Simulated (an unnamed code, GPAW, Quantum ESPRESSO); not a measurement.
# Bands by layer and vacuum level of monolayer TlF, part 6 of 6

How far below the vacuum do the levels of monolayer TlF lie, and where along the normal do they sit?

unnamed code, Quantum ESPRESSO 7.5 and GPAW 26.7.0; DFT, PBEsol, plane-wave PAW, default files, scalar-relativistic (the session's first sound run).

So far, gap on the k-mesh (eV): step 3 (relaxation, PBEsol) 2.80; step 4 (bands by layer, PBEsol) 2.80; step 5 (with spin–orbit coupling, PBEsol spin-orbit) 2.66; step 6 (the same cell in Quantum ESPRESSO) 2.79.

## Step 10: The same cell in GPAW

This step: DFT, PBEsol, PAW datasets of GPAW, plane waves, scalar-relativistic (GPAW 26.7.0).

GPAW, with its own PAW datasets and plane waves, is a further check on the main run's cell.

run.py reads:

```python
import json
import numpy as np
from ase import Atoms
from ase.parallel import paropen
from gpaw import GPAW, PW, FermiDirac, Mixer, MixerDif, setup_paths

setup_paths.insert(0, '.')
atoms = Atoms(['Tl', 'F'],
              cell=[[3.775825, -0.0, 0.0], [-0.222642, 3.769255, 0.0], [0.0, 0.0, 15.0]],
              scaled_positions=[[0.5, 0.5, 0.5], [0.0, 0.0, 0.5]],
              pbc=(True, True, True))
params = dict(mode=PW(500),
              xc='PBEsol',
              kpts={'size': (8, 8, 1), 'gamma': True},
              occupations=FermiDirac(0.02),
              nbands=-8,
              maxiter=200,
              txt='gs.txt',
              mixer=Mixer(0.05, 8, 80))
atoms.calc = calc = GPAW(**params)
atoms.get_potential_energy()
ef = calc.get_fermi_level()
nk, ns = len(calc.get_ibz_k_points()), calc.get_number_of_spins()
out = dict(free=atoms.get_potential_energy(force_consistent=True), ef=ef, nel=calc.get_number_of_electrons(), cell=atoms.cell[:], frac=atoms.get_scaled_positions(wrap=False),
           eig=[[calc.get_eigenvalues(k, s) for k in range(nk)] for s in range(ns)], forces=atoms.get_forces(apply_constraint=False))
out['v'] = calc.get_electrostatic_potential().mean(axis=(0, 1))
out['site_potential'] = calc.get_atomic_electrostatic_potentials()
dos = calc.dos(shift_fermi_level=False)
e = ef + np.arange(-30, 12, 0.05)
out['e'], out['dos'] = e - ef, dos.raw_dos(e, width=0.12)
kpts = [[0.5, 0.0, 0.0], [0.458333, 0.0, 0.0], [0.416667, 0.0, 0.0], [0.375, 0.0, 0.0], ..., [0.027778, 0.027778, 0.0]]  # list cut here
bands = calc.fixed_density(kpts=kpts, symmetry='off', txt='bands.txt', convergence={'bands': -2})
out['band_e'] = [[bands.get_eigenvalues(k, s) for k in range(len(kpts))] for s in range(ns)]
bands.write('bands.gpw', mode='all')
with paropen('out.json', 'w') as f:
    json.dump(out, f, default=lambda a: a.tolist())
```

The run is started by

```console
gpaw-setup -f PBEsol Tl > setup.log
gpaw-setup -f PBEsol F > setup.log
OMP_NUM_THREADS=1 mpirun -n 8 gpaw python run.py > run.log
```

Numbers of over 12 decimals in the logs are rounded to 6 here.

The program printed:

```text
__  _  _
 | _ |_)|_||  |
 |__||  | ||/\| - 26.7.0

units:  Angstrom and eV
cores:  8
OpenMP: True

Versions:

Paths:

Git-hashes:

OMP_NUM_THREADS: 1

Environment variables:
  GPAW_CPUPY:          False
  GPAW_DEBUG:          False
  GPAW_MPI_BACKEND:    cgpaw
  GPAW_MPI_OPTIONS:    None
  GPAW_NO_C_EXTENSION: False
  GPAW_NO_GPU_MPI:     False
  GPAW_TRACE:          False
  GPAW_USE_GPUS:       False

Input parameters:
  mode=PW(ecut=500.0),
  kpts=MonkhorstPack(size=(8, 8, 1), gamma=True),
  maxiter=200,
  mixer=Pulay(name='pulay', nmaxold=8, beta=0.05, weight=80, sigma=0.015, g_ss=None),
  nbands=-8,
  occupations=Occupations(name='fermi-dirac', width=0.02, fixmagmom=False),
  xc=XC(name='PBEsol')

Diagonalizing LCAO Hamiltonian
Converting LCAO to pw mode

             Tl
       F

Atoms  # Å, Bohr magnetons
|   | symbol |        x |        y |        z |    initial magnetic moments |
|---|--------|----------|----------|----------|-----------------------------|
| 0 |     Tl | 1.776592 | 1.884627 | 7.500000 | ( 0.0000,  0.0000,  0.0000) |
| 1 |      F | 0.000000 | 0.000000 | 7.500000 | ( 0.0000,  0.0000,  0.0000) |

Unit cell  # Å
| periodic |         x |         y |         z |   lengths |    angles |
|----------|-----------|-----------|-----------|-----------|-----------|
|      yes |  3.775825 | -0.000000 |  0.000000 |  3.775825 | 90.000000 |
|      yes | -0.222642 |  3.769255 |  0.000000 |  3.775825 | 90.000000 |
|      yes |  0.000000 |  0.000000 | 15.000000 | 15.000000 | 93.380414 |

Number of symmetries: 4
Symmetry operations  # r_c * U_cc + t_c -> r_c
|   | kind |            matrix            |
|---|------|------------------------------|
| 0 |  E   |  1, 0, 0,  0, 1, 0,  0, 0, 1 |
| 1 |  σ   |  1, 0, 0,  0, 1, 0,  0, 0,-1 |
| 2 |  C2  | -1, 0, 0,  0,-1, 0,  0, 0, 1 |
| 3 |  i   | -1, 0, 0,  0,-1, 0,  0, 0,-1 |

BZ-sampling:
  Number of BZ points: 64
  Number of IBZ points: 34

  Monkhorst-Pack size: [8, 8, 1]
  Monkhorst-Pack shift: [0.0625, 0.0625, 0.0]

K-points  # in reciprocal-cell coordinates
|     |                                coordinates |     weight |
|-----|--------------------------------------------|------------|
|   0 | (  0.00000000,   0.00000000,   0.00000000) | 0.01562500 |
|   1 | (  0.00000000,   0.12500000,   0.00000000) | 0.03125000 |
|   2 | (  0.00000000,   0.25000000,   0.00000000) | 0.03125000 |
|   3 | (  0.00000000,   0.37500000,   0.00000000) | 0.03125000 |
|   4 | (  0.00000000,   0.50000000,   0.00000000) | 0.01562500 |
|   5 | (  0.12500000,  -0.37500000,   0.00000000) | 0.03125000 |
|   6 | (  0.12500000,  -0.25000000,   0.00000000) | 0.03125000 |
|   7 | (  0.12500000,  -0.12500000,   0.00000000) | 0.03125000 |
|   8 | (  0.12500000,   0.00000000,   0.00000000) | 0.03125000 |
|   9 | (  0.12500000,   0.12500000,   0.00000000) | 0.03125000 |
| ... |                                            |            |
|  33 | (  0.50000000,   0.50000000,   0.00000000) | 0.01562500 |

Plane wave coefficients: 5462
Cutoff: 500.0 eV

Spin-components: 1 (collinear spins)
Bands:           18
Projectors:      11
Spin-degeneracy: 2
Datatype:        complex128

  Storage: CPU
  Wave functions: 52_964_928 bytes (6_620_616 per core)
  Projectors: 64_734_912 bytes (8_091_864 per core)

Parallelization:
  kpt:    4
  domain: 2
  band:   1

Density:
  Valence electrons: 20.0
  Components: 1
  Grid points: [20 20 80]
  Charge: 0.0  # |e|

Potential:
  Grid points: [20 20 80]

species:
  Tl:
    name:    Thallium
    Z:       81.0
    valence: 13
    core:    68
    charge:  0.0  # [|e|]
    compensation charges:
      type: gauss
      rc: 0.38  # [Å]
      lmax: 2
    cutoffs:
      filter: 2.11  # [Å]
      core: 2.55  # [Å]
    projectors
    | kind |    occ | energy [eV] | rcut [Å] |
    |------|--------|-------------|----------|
    |   6s |  2.000 |      -9.544 |    1.212 |
    |   6p |  1.000 |      -2.370 |    1.270 |
    |   5d | 10.000 |     -15.510 |    1.191 |
    |    s |        |      17.668 |    1.212 |
    |    p |        |      24.841 |    1.270 |
    |    d |        |      11.702 |    1.191 |

    Using partial waves for Tl as LCAO basis

  F:
    name:    Fluorine
    Z:       9.0
    valence: 7
    core:    2
    charge:  0.0  # [|e|]
    compensation charges:
      type: gauss
      rc: 0.20  # [Å]
      lmax: 2
    cutoffs:
      filter: 1.14  # [Å]
      core: 0.74  # [Å]
    projectors
    | kind |    occ | energy [eV] | rcut [Å] |
    |------|--------|-------------|----------|
    |   2s |  2.000 |     -29.719 |    0.635 |
    |   2p |  5.000 |     -11.050 |    0.635 |
    |    s |        |      -2.507 |    0.635 |
    |    p |        |      16.162 |    0.635 |
    |    d |        |       0.000 |    0.635 |

    Using partial waves for F as LCAO basis

Reference energy: -552602.511333  # eV

eigensolver:
  PPCG
  Converge bands: occupied
  niter=2

density mixing:
  Pulay-Mixer
  Linear mixing parameters: 0.05
  Old densities: 8
  Fourier metric: weight=80, sigma=0.015

occupation numbers:
  Fermi-Dirac:
    width: 0.0200  # eV

poisson solver:
  ecut: 4000.0  # eV

xc functional:
  name: PBEsol with 2 nearest neighbor stencil

convergence criteria:
- Maximum [total energy] change in last 3 cyles: 0.0005 eV / valence electron
- Maximum integral of absolute [dens]ity change: 0.0001 electrons / valence electron
- Maximum integral of absolute [eigenst]ate change: 4e-08 eV^2 / valence electron
maximum number of iterations: 200

SCF iterations
|iter     |      energy | eigst |  dens |
|---------|-------------|-------|-------|
|iter:   1|   -8.816512 | -0.76 |       |
|iter:   2|   -8.497781 | -2.18 | -1.17 |
|iter:   3|   -7.657686 | -0.78 | -1.22 |
|iter:   4|   -7.907973 | -1.19 | -1.46 |
|iter:   5|   -7.582956 | -1.28 | -1.41 |
|iter:   6|   -7.582211 | -3.35 | -2.38 |
|iter:   7|   -7.586499c| -3.17 | -2.44 |
|iter:   8|   -7.583071c| -2.98 | -2.37 |
|iter:   9|   -7.582829c| -4.45 | -2.88 |
|iter:  10|   -7.582825c| -5.45 | -3.28 |
|iter:  11|   -7.582827c| -5.89 | -3.93 |
|iter:  12|   -7.582824c| -6.28 | -3.90 |
|iter:  13|   -7.582824c| -7.59c| -4.71c|

Converged in 13 steps
Energy contributions relative to reference atoms: (reference = -552602.511333)

Energy contributions:
  Kinetic:          13.647388
  Coulomb:         -14.096420
  Zero:              0.247110
  External:          0.000000
  Xc:               -7.380902
  Entropy:          -0.000000
  Spinorbit:         0.000000
  ----------------------------
  Free energy:      -7.582824
  Extrapolated:     -7.582824

dipole moment: (-10.640459, -11.287514, 0.000008)  # |e|*Ang

Fermi level: -2.725
Eigenvalues  # (at kpt = [0.000, 0.000, 0.000])
| band index |      eig [eV] | occ [0-2] |
|------------|---------------|-----------|
|          0 |       -24.037 |     2.000 |
|        ... |               |           |
|          2 |       -12.979 |     2.000 |
|          3 |       -12.919 |     2.000 |
|          4 |       -12.883 |     2.000 |
|          5 |       -12.689 |     2.000 |
|          6 |        -7.439 |     2.000 |
|          7 |        -6.053 |     2.000 |
|          8 |        -5.796 |     2.000 |
|          9 |        -5.755 |     2.000 |
|         10 |        -0.576 |     0.000 |
|         11 |         1.288 |     0.000 |
|         12 |         2.405 |     0.000 |
|         13 |         2.523 |     0.000 |
|         14 |         5.234 |     0.000 |
|         15 |         5.289 |     0.000 |
|         16 |         5.621 |     0.000 |
|         17 |         5.784 |     0.000 |

Gap: 2.761 eV
Transition (v -> c):
  (s=0, k=4, n=9, [0.00, 0.50, 0.00]) -> (s=0, k=0, n=10, [0.00, 0.00, 0.00])
Direct/indirect transitions are different
Direct gap: 2.980 eV
Transition at: (s=0, k=4, n=9, [0.00, 0.50, 0.00])

Forces  # eV/Ang
|       x |       y |       z |
|---------|---------|---------|
| 0.00000 | 0.00000 | 0.00000 |  # Tl   0
| 0.00000 | 0.00000 | 0.00000 |  # F    1

```

This step gave:

```
free energy                                                         : -7.583 eV
Fermi energy                                                        : -2.725 eV
gap on the k-mesh                                                   : 2.761 eV
ionisation potential, upper face                                    : 4.942 eV
upper vacuum level less the lowest empty level (Kohn–Sham affinity) : 2.181 eV
ionisation potential, lower face                                    : 4.942 eV
```

A(k,E), total over k along the path and E. Zero: valence-band maximum.

Ten even steps from '0' (0.02 eV⁻¹) to '9' (2.97 eV⁻¹), each cell a mean:
```
013376555676443321110002676655
001432343223311134555444442234
000333333332233467666543112333
002100111000013421001331000011
454100000001231000000013310000
432333323333100000000000123332
000001111100000000000000000111
000000000000000000000000000000
000000000000000000000000000000
000000000000000000000000000000
320000000000000000000001000000
013100000000121000000133320000
001320000023323310001310023000
665455222442233465456333323532
223467999754322224542223456799
000001122222333446764332111112
000000122110112343234210000012
000123322333333100000233222332
333210000000000000000001221000
000000000000000000000000000000
000000000000000000000000000000
000000000000000000000000000000
```
Columns: k along the path (Å⁻¹) from 0 to 3.19 (not evenly spaced); rows upwards: E (eV) from -7.09 to 6.31.

Peaks of A(k,E) at the labelled points: for each region the eleven nearest the zero at most, each over 6 % of that point's highest, and the highest may be left out; weight and spread sum the levels within three half widths or 0.3 eV, so near peaks share levels. Peaks of the spectral function, the first 40 of 57 rows:

| point | weight on | E (eV) | A (1/eV) | weight near the peak | rms spread of levels (eV) |
| --- | --- | --- | --- | --- | --- |
| S | total | -5.03 | 1.61 | 1 | 0 |
| S | total | -2.05 | 3.047 | 2 | 0.046 |
| S | total | -0.01 | 1.634 | 1 | 0 |
| S | total | 2.99 | 1.798 | 2 | 0.27 |
| S | total | 3.51 | 1.796 | 2 | 0.27 |
| S | top | -5.03 | 0.382 | 0.238 | 0 |
| S | top | -2.09 | 0.545 | 0.351 | 0.039 |
| S | top | -0.01 | 0.268 | 0.162 | 0 |
| S | top | 2.99 | 0.589 | 0.79 | 0.264 |
| S | top | 3.51 | 0.825 | 0.79 | 0.264 |
| S | middle | -5.03 | 0.958 | 0.594 | 0 |
| S | middle | -2.05 | 2.227 | 1.459 | 0.045 |
| S | middle | -0.01 | 1.182 | 0.727 | 0 |
| S | middle | 2.97 | 0.722 | 0.506 | 0.181 |
| Γ | total | -4.11 | 1.671 | 1 | 0 |
| Γ | total | -2.47 | 3.74 | 3 | 0.132 |
| Γ | total | 2.75 | 1.628 | 1 | 0 |
| Γ | total | 4.63 | 1.704 | 1 | 0 |
| Γ | total | 5.79 | 2.981 | 2 | 0.059 |
| Γ | top | -4.11 | 0.463 | 0.283 | 0 |
| Γ | top | -2.43 | 0.67 | 0.484 | 0.116 |
| Γ | top | 2.75 | 0.727 | 0.453 | 0 |
| Γ | top | 4.63 | 0.377 | 0.22 | 0 |
| Γ | top | 5.81 | 0.591 | 0.395 | 0.059 |
| Γ | middle | -4.11 | 0.863 | 0.505 | 0 |
| Γ | middle | -2.47 | 2.692 | 2.236 | 0.133 |
| Γ | middle | 2.75 | 0.169 | 0.102 | 0 |
| N | total | -3.29 | 3.06 | 2 | 0.059 |
| N | total | -2.41 | 2.211 | 2 | 0.163 |
| N | total | -2.13 | 2.15 | 2 | 0.163 |
| N | total | 4.97 | 3.315 | 2 | 0.002 |
| N | total | 5.63 | 1.861 | 1 | 0 |
| N | top | -3.29 | 0.397 | 0.247 | 0.058 |
| N | top | -2.41 | 0.574 | 0.538 | 0.163 |
| N | top | -2.13 | 0.565 | 0.538 | 0.163 |
| N | top | 4.97 | 1.255 | 0.764 | 0.002 |
| N | top | 5.63 | 0.566 | 0.291 | 0 |
| N | middle | -3.29 | 2.438 | 1.616 | 0.059 |
| N | middle | -2.41 | 1.242 | 1.111 | 0.163 |
| N | middle | -2.13 | 1.242 | 1.111 | 0.163 |

From the valence-band maximum. Table of planar mean, electrostatic potential by z:

z (Å), planar mean, electrostatic potential (eV) and a bar from the least value:
```
      0.0        4.9 ##############################
      0.5        4.9 ##############################
      1.0        4.9 ##############################
      1.5        4.9 ##############################
      2.0        4.9 ##############################
      2.5        4.9 ##############################
      3.0        4.9 ##############################
      3.5        4.9 ##############################
      4.0        4.9 ##############################
      4.5        4.9 ##############################
      5.0        4.9 ##############################
      5.5        4.8 ##############################
      6.0        4.5 #############################
      6.5        2.8 ###########################
      7.0       -4.9 ##################
      7.5      -18.8 
      8.0       -4.9 ##################
      8.5        2.8 ###########################
      9.0        4.5 #############################
      9.5        4.8 ##############################
     10.0        4.9 ##############################
     10.5        4.9 ##############################
     11.0        4.9 ##############################
     11.5        4.9 ##############################
     12.0        4.9 ##############################
     12.5        4.9 ##############################
     13.0        4.9 ##############################
     13.5        4.9 ##############################
     14.0        4.9 ##############################
     14.5        4.9 ##############################
```

The DOS has structure finer than the step of the table below, so its rows give means over 1 eV, whole bins alone (the curve runs from -22.0 to 7.91 eV). Peaks (eV: height): -20.7: 8.69, -9.6: 29.2, -2.2: 8.18, 7.4: 4.49.

DOS against E, zero at the valence-band maximum; means over each step:

| E (eV) | DOS (states/eV/cell) |
| --- | --- |
| -21 | 1.89 |
| -20 | 0.113 |
| -19 | 0 |
| -18 | 0 |
| -17 | 0 |
| -16 | 0 |
| -15 | 0 |
| -14 | 0 |
| -13 | 0 |
| -12 | 0 |
| -11 | 0 |
| -10 | 6.80 |
| -9 | 3.20 |
| -8 | 0 |
| -7 | 0 |
| -6 | 0 |
| -5 | 1.21 |
| -4 | 0.763 |
| -3 | 1.25 |
| -2 | 3.26 |
| -1 | 1.11 |
| 0 | 0.410 |
| 1 | 0 |
| 2 | 9.0e-5 |
| 3 | 1.18 |
| 4 | 1.55 |
| 5 | 1.38 |
| 6 | 2.36 |
| 7 | 2.73 |

Levels are drawn here with a half width of 0.2 eV, so heights of A(k,E) don't compare between steps with other widths.

## Step 11: One cell, several programs

Each program ran the same cell and functional with its own potentials and basis. Levels are from each run's zero of energy.

| quantity | unnamed code | QE | GPAW |
| --- | --- | --- | --- |
| ionisation potential, upper face (eV) | 4.95 | 4.95 | 4.94 |
| level at S (eV) | -2.07 | -2.06 | -2.10 |
| level at S (eV) | -1.98 | -1.97 | -2.01 |
| level at S (eV) | 0.00 | 0.00 | 0.00 |
| level at S (eV) | 3.04 | 3.03 | 2.98 |
| level at Γ (eV) | -2.68 | -2.67 | -2.72 |
| level at Γ (eV) | -2.43 | -2.42 | -2.42 |
| level at Γ (eV) | -2.38 | -2.38 | -2.42 |
| level at Γ (eV) | 2.80 | 2.79 | 2.76 |
| level at N (eV) | -3.31 | -3.30 | -3.35 |
| level at N (eV) | -3.19 | -3.19 | -3.23 |
| level at N (eV) | -2.46 | -2.48 | -2.43 |
| level at N (eV) | -2.07 | -2.06 | -2.10 |

## Step 12: Results

```
ionisation potential          : 4.95 eV
electron affinity (Kohn–Sham) : 2.15 eV
```

In words: The valence top of monolayer TlF lies 4.95 eV below the vacuum and the lowest empty level 2.15 eV without spin–orbit coupling (4.98 and 2.33 eV with it). The gap on the path is indirect, from S to Γ; with spin–orbit coupling it is direct at S, 2.66 eV. The scalar-relativistic gap is 0.99 eV wider than in the crystal as given, the usual direction, since the bands that disperse along the stacking narrow in few sheets; relaxation of the sheet may add to it. At 1486.7 eV the valence spectrum has its highest listed peak within 13 eV at 9.5 eV (Tl 5d). The shell named is the one with most of the intensity, cross sections included, not always the one with most states there. With spin-orbit coupling on, the ionisation potential moves from 4.95 to 4.98 eV. The plane-wave programs agree on the ionisation potential, upper face to 0.01 eV. Over the 12 levels in this table, those of QE differ from the unnamed code's by 0.008 eV on average and 0.016 eV at most, matching each to the nearest level within 0.3 eV. Over the 12 levels in this table, those of GPAW differ from the unnamed code's by 0.031 eV on average and 0.056 eV at most, matching each to the nearest level within 0.3 eV. The in-plane lattice is the parent's, not this functional's own, and band edges are sensitive to such strain. Semilocal functionals put filled localised shells such as Tl 5d too near the top of the filled states. The affinity uses the Kohn–Sham gap, which is too small, so the true affinity is lower and the true ionisation potential usually higher.

[Logs are printed without paths, hosts, clocks, repeated set-up lines and the standing remarks that a program may print on its own settings, such as how far it seeks lower states.]

[Hosts, paths, dates, database ids (printed as entryN), source tags and the programs' standing remarks are cut or masked in the printed files.]

[Maps of the electrostatic potential energy from the unnamed code leave out the sawtooth potential of an applied field or a dipole correction, so their vacuum need not be flat; work functions include it.]
